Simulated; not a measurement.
# Sensitivity of the G0W0 gap of In2S3 (R-3c)

Aim: change settings of a G0W0 run on In2S3 (R-3c) and see what moves.

Calculated with an electronic-structure code; G0W0 on LDA, plane waves, PAW; PAW set soft_1.

This is a report of a sequence of runs, with most program output left out.

**1. The structure**

Symmetry: R-3c, No. 167, trigonal system. The conventional cell has a = 6.561 Å, b = 6.561 Å, c = 17.570 Å, α = 90.00°, β = 90.00°, γ = 120.00°. Nearest to In lie 6 S at 2.55 to 2.69 Å. Nearest to S lie 4 In at 2.55 to 2.69 Å. Farther neighbours and most contacts between anions are not listed.

Coordinates:

```cif
data_structure
_symmetry_space_group_name_H-M 'R-3c:H'
_symmetry_Int_Tables_number 167
_cell_length_a 6.5610
_cell_length_b 6.5610
_cell_length_c 17.5700
_cell_angle_alpha 90.000
_cell_angle_beta 90.000
_cell_angle_gamma 120.000
_cell_volume 655.00
loop_
_atom_site_label
_atom_site_type_symbol
_atom_site_symmetry_multiplicity
_atom_site_Wyckoff_symbol
_atom_site_fract_x
_atom_site_fract_y
_atom_site_fract_z
_atom_site_occupancy
In1 In 12 c 0.66667 0.33333 0.18871 1
S1 S 18 e 0.63023 0.66667 0.41667 1
```

Geometry: measured cell, ions relaxed with LDA. The runs that relaxed it are not among those shown.

**2. The base run: 2×2×2 mesh, 495 empty bands, screening to 100 eV, PAW set soft_1 files**

Now the one-shot GW correction: screening in the RPA, then the self-energy of the levels asked for. This step takes PAW set soft_1 files.

File input.yaml:

```yaml
crystal:
  lattice:
    - [3.2805, 1.8939975581, 5.8566666667]
    - [-3.2805, 1.8939975581, 5.8566666667]
    - [0.0, -3.7879951162, 5.8566666667]
  atoms:
    - { symbol: In, position: [0.3553784726, 0.3553784726, 0.3553784726] }
    - { symbol: In, position: [0.1446215274, 0.1446215274, 0.1446215274] }
    - { symbol: In, position: [0.6446215274, 0.6446215274, 0.6446215274] }
    - { symbol: In, position: [0.8553784726, 0.8553784726, 0.8553784726] }
    - { symbol: S, position: [0.5468948785, 0.9531051215, 0.25] }
    - { symbol: S, position: [0.25, 0.5468948785, 0.9531051215] }
    - { symbol: S, position: [0.9531051215, 0.25, 0.5468948785] }
    - { symbol: S, position: [0.4531051215, 0.0468948785, 0.75] }
    - { symbol: S, position: [0.75, 0.4531051215, 0.0468948785] }
    - { symbol: S, position: [0.0468948785, 0.75, 0.4531051215] }
kpoints:
  mp_grid: { grid: [2, 2, 2] }
hamiltonian:
  xc: lda
  pseudopotentials: { kind: paw, paw: { folder: soft_1 }, xc_functional: pbe }
scf:
  occupations: { method: fixed }
gw:
  n_empty_bands: 495
  ecut_chi: 100
  qp_bands: [v3, c3]
  qp_kpoints: band_edges
  screening: { model: contour_deformation }
```

Command:

```sh
$ dft run input.yaml --threads 4 --pin off --max-ram 138240MiB --backend cuda --events-out ev --progress --plain --runs-dir out --devices 1 --max-vram 26GiB
```

Run time: 7.6 s. Hardware: 1 × NVIDIA H100 80GB HBM3 (shared by 3 runs) with 4 threads of AMD EPYC 7R13 (Zen 3), shared host; peak memory 1.5 GiB.

Numbers from this step:

- bands summed: 539
- RPA ε∞ on this mesh (eigenvalues): 30.47, 50.71, 50.71
- plane waves in the screening matrix: 495
- q-points in the mesh: 8
- G0W0 gap on the mesh: 1.189 eV
- k of the valence top: 0, -0.5, -0.5
- k of the conduction bottom: 0, 0, 0
- starting gap on the mesh: 0.4844 eV
- Z at the valence top: 0.6968
- Z at the conduction bottom: 0.7364
- least direct G0W0 gap on the computed points: 1.247 eV

The gap on the mesh goes from 0.48 eV to 1.19 eV, a correction of +0.70 eV. Between the two edge states, bare exchange in place of the xc potential would open the gap by 7.20 eV, and correlation takes back 6.49 eV.

**3. Variant: low screening cutoff**

input.yaml: that of step 2 with these lines changed.

```diff
@@ -24,4 +24,4 @@
 gw:
-  n_empty_bands: 495
-  ecut_chi: 100
+  n_empty_bands: 651
+  ecut_chi: 40
   qp_bands: [v3, c3]
```

Elapsed: 7.6 s, on 1 × NVIDIA H100 80GB HBM3 (shared by 3 runs) with 4 threads; peak memory 1.5 GiB.

Against the base:

```csv
setting,base,variant
empty bands,495,651
screening cutoff (eV),100,40
```

```csv
quantity,variant,base
starting gap on the mesh,0.484,0.484
G0W0 gap on the mesh,1.166,1.189
least direct G0W0 gap on the computed points,1.226,1.247
Z at the valence top,0.707,0.697
Z at the conduction bottom,0.746,0.736
```

**4. Variant: all filled levels at the zone centre**

input.yaml: that of step 3 with these lines changed.

```diff
@@ -24,6 +24,6 @@
 gw:
-  n_empty_bands: 651
-  ecut_chi: 40
-  qp_bands: [v3, c3]
-  qp_kpoints: band_edges
+  n_empty_bands: 495
+  ecut_chi: 100
+  qp_bands: [lowest, c2]
+  qp_kpoints: [[0, 0, 0]]
   screening: { model: contour_deformation }
```

Wall time 11 s (1 × NVIDIA H100 80GB HBM3 (shared by 3 runs) with 4 threads); peak memory 1.4 GiB.

Absolute levels on the run's own zero. QP, by row, the first 40 of 46 rows:

```csv
k index,band,KS (eV),Sigma_x (eV),Sigma_c (eV),Vxc (eV),Z,QP linearised (eV),QP (eV),source,doubts
0,1,-7.269,-38.57,7.449,-29.84,0.6691,-8.544,-8.55,root,sigma_c_rises
0,2,-7.269,-38.57,7.449,-29.84,0.6691,-8.544,-8.55,root,sigma_c_rises
0,3,-7.033,-39.79,7.165,-31.12,0.6648,-8.431,-8.532,root,energies_apart
0,4,-7.033,-39.79,7.165,-31.12,0.6648,-8.431,-8.532,root,energies_apart
0,5,-6.878,-41.48,6.942,-32.81,0.6828,-8.509,-8.607,root,
0,6,-6.878,-41.48,6.942,-32.81,0.6828,-8.509,-8.607,root,
0,7,-6.872,-40.45,6.931,-31.91,0.6714,-8.376,-8.474,root,
0,8,-6.844,-41.63,6.946,-32.95,0.6825,-8.482,-8.583,root,energies_apart
0,9,-6.844,-41.63,6.946,-32.95,0.6825,-8.482,-8.583,root,energies_apart
0,10,-6.801,-41.13,6.829,-32.61,0.6805,-8.404,-8.497,root,
0,11,-6.732,-41.76,6.799,-33.21,0.6851,-8.397,-8.483,root,
0,12,-6.732,-41.76,6.799,-33.21,0.6851,-8.397,-8.483,root,
0,13,-6.728,-41.72,6.782,-33.18,0.6861,-8.397,-8.482,root,
0,14,-6.727,-41.71,6.782,-33.18,0.685,-8.39,-8.475,root,
0,15,-6.727,-41.71,6.782,-33.18,0.685,-8.39,-8.475,root,
0,16,-6.721,-41.8,6.79,-33.26,0.6851,-8.388,-8.473,root,
0,17,-6.721,-41.8,6.79,-33.26,0.6851,-8.388,-8.473,root,
0,18,-6.686,-41.93,6.779,-33.39,0.6856,-8.356,-8.441,root,
0,19,-6.686,-41.93,6.779,-33.39,0.6856,-8.356,-8.441,root,
0,20,-6.677,-41.98,6.783,-33.44,0.6859,-8.353,-8.439,root,
0,21,-6.356,-23.51,8.1,-15.54,0.5519,-6.229,-6.228,root,z_under_floor
0,22,-4.578,-25.25,7.481,-17.71,0.6028,-4.629,-4.628,root,
0,23,-4.279,-26.15,7.336,-18.69,0.6147,-4.407,-4.406,root,
0,24,-4.279,-26.15,7.336,-18.69,0.6147,-4.407,-4.406,root,
0,25,-3.567,-27.86,7.054,-20.55,0.635,-3.826,-3.821,root,
0,26,-3.567,-27.86,7.054,-20.55,0.635,-3.826,-3.821,root,
0,27,0.2307,-18.23,4.042,-13.97,0.6846,0.0093,0.0141,root,
0,28,0.5829,-18.08,3.944,-13.94,0.6958,0.3833,0.3854,root,
0,29,2.313,-17.45,3.032,-14.3,0.7846,2.194,2.196,root,
0,30,2.508,-17.33,3.583,-13.54,0.7218,2.302,2.303,root,
0,31,2.508,-17.33,3.583,-13.54,0.7218,2.302,2.303,root,
0,32,3.124,-17.33,3.422,-13.74,0.7131,2.945,2.948,root,
0,33,3.746,-17.33,3.528,-13.65,0.6164,3.593,3.593,root,
0,34,3.746,-17.33,3.528,-13.65,0.6164,3.593,3.593,root,
0,35,4.105,-16.5,3.35,-12.98,0.6099,3.926,3.929,root,
0,36,5.928,-18.43,2.393,-15.88,0.6986,5.763,5.764,root,
0,37,5.928,-18.43,2.393,-15.88,0.6986,5.763,5.764,root,
0,38,6.242,-18.01,2.297,-15.59,0.7002,6.113,6.114,root,
0,39,6.301,-18.22,2.595,-15.41,0.6883,6.087,6.089,root,
0,40,6.301,-18.22,2.595,-15.41,0.6883,6.087,6.089,root,
```

Against the base:

```csv
setting,base,variant
levels asked,v3 to c3,lowest to c2
points asked,band edges,"[[0, 0, 0]]"
```

**5. Variant: accuracy level**

input.yaml: that of step 4 with these lines changed.

```diff
@@ -26,4 +26,5 @@
   ecut_chi: 100
-  qp_bands: [lowest, c2]
-  qp_kpoints: [[0, 0, 0]]
+  qp_bands: [v3, c3]
+  qp_kpoints: band_edges
   screening: { model: contour_deformation }
+accuracy: high
```

Wall time 11 s (1 × NVIDIA H100 80GB HBM3 (shared by 3 runs) with 4 threads); peak memory 1.5 GiB; 10 s of CPU time.

The G0W0 gap on the mesh is 1.184 eV.

Against the base:

```csv
setting,base,variant
accuracy,-,high
```

```csv
quantity,variant,base
starting gap on the mesh,0.484,0.484
G0W0 gap on the mesh,1.184,1.189
least direct G0W0 gap on the computed points,1.243,1.247
Z at the valence top,0.697,0.697
Z at the conduction bottom,0.736,0.736
```

**6. What came out**

```
base                                 : 1.19 eV, 7.6 s
low screening cutoff                 : 1.17 eV, 7.6 s
all filled levels at the zone centre : direct gap at the listed points 1.25 eV, 11 s
accuracy level                       : 1.18 eV, 11 s
```

Low screening cutoff: the gap moves by −0.02 eV; such settings are too crude to quote. The variant differs from the base in empty bands and screening cutoff together, so the change can't be laid to one of them. All filled levels at the zone centre: only the listed points were computed; the least direct gap there is 1.25 eV, with levels asked and points asked changed against the base. Accuracy level: the gap moves by −0.005 eV. All runs here use a coarse mesh and modest cutoffs; they test settings and are not final values. The 2×2×2 mesh is coarse for this cell (its supercell is 14 Å along the shortest edge). The RPA ε∞ on it, from the LDA start, is 30.47 and 50.71; such meshes misread the long-range screening, most where the gap is narrow. The RPA ε∞ on this mesh reaches over 25; with a narrow direct gap a coarse mesh can overstate it, and the correction is then too small. The many-body steps are scalar-relativistic: spin-orbit coupling is not in them.

[Paths, hosts, dates, memory and timing lines, banners, echoed tables and standing remarks are left out of the program output.]

[Logs are printed without paths, hosts, clocks, repeated set-up lines and the standing remarks that a program may print on its own settings, such as how far it seeks lower states.]

[Runs of the session that timed out or met a known fault of the program may be left out.]

[Cells called generated may have been cut or substituted from an entry of the Crystallography Open Database or the Materials Project.]

[Hosts, paths, dates, database ids (printed as entryN), source tags and the programs' standing remarks are cut or masked in the printed files.]
